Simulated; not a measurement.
SrHfO3 (Pm-3m), computed twice by G0W0.

It takes space group Pm-3m (No. 221, cubic). The conventional cell has a = 4.114 Å, b = 4.114 Å, c = 4.114 Å, α = 90.00°, β = 90.00°, γ = 90.00°. Nearest to Sr lie 12 O at 2.91 Å. Nearest to Hf lie 6 O at 2.06 Å. Nearest to O lie 2 Hf at 2.06 Å and 4 Sr at 2.91 Å. Farther neighbours and most contacts between anions are not listed.

```xyz
5
Lattice="4.1138 0.0000 0.0000 0.0000 4.1138 0.0000 0.0000 0.0000 4.1138" Properties=species:S:1:pos:R:3 pbc="T T T"
Sr    2.0569    2.0569    2.0569
Hf    0.0000    0.0000    0.0000
O     2.0569    0.0000    0.0000
O     0.0000    2.0569    0.0000
O     0.0000    0.0000    2.0569
```

The cell and positions come from the Crystallography Open Database and are kept as given unless a step says otherwise. Spin-orbit coupling is left out unless a run names it.

The first (start LDA, 4×4×4 mesh, 158 empty bands, screening to 100 eV, hard PAW files; 1 × NVIDIA H100 80GB HBM3 (shared by 3 runs) with 4 threads of AMD EPYC 7R13 (Zen 3), shared host) gave, on its mesh: starting gap 3.63 eV, G0W0 gap 5.37 eV, RPA ε∞ (mean) 4.45, 9.3 s.

Q: The second changes files from hard PAW to PAW set soft_1 and frequency model from contour deformation to plasmon pole. What does it give?

It gave: starting gap 3.64 eV, G0W0 gap 5.37 eV, RPA ε∞ (mean) 4.44, 16 s. The G0W0 gap moves by +0.003 eV, +0.01 eV from the start and −0.003 eV from the correction. Σc changes by +0.03 eV at the valence top and +0.02 eV at the conduction bottom, and Σx − Vxc between them by −0.001 eV.

Limits: not at the basis limit; no spin-orbit coupling; coarse k mesh.

[Paths, hosts, dates, memory and timing lines, banners, echoed tables and standing remarks are left out of the program output.]

[Logs are printed without paths, hosts, clocks, repeated set-up lines and the standing remarks that a program may print on its own settings, such as how far it seeks lower states.]

[Runs of the session that timed out or met a known fault of the program may be left out.]

[Cells called generated may have been cut or substituted from an entry of the Crystallography Open Database or the Materials Project.]

[Hosts, paths, dates, database ids (printed as entryN), source tags and the programs' standing remarks are cut or masked in the printed files.]
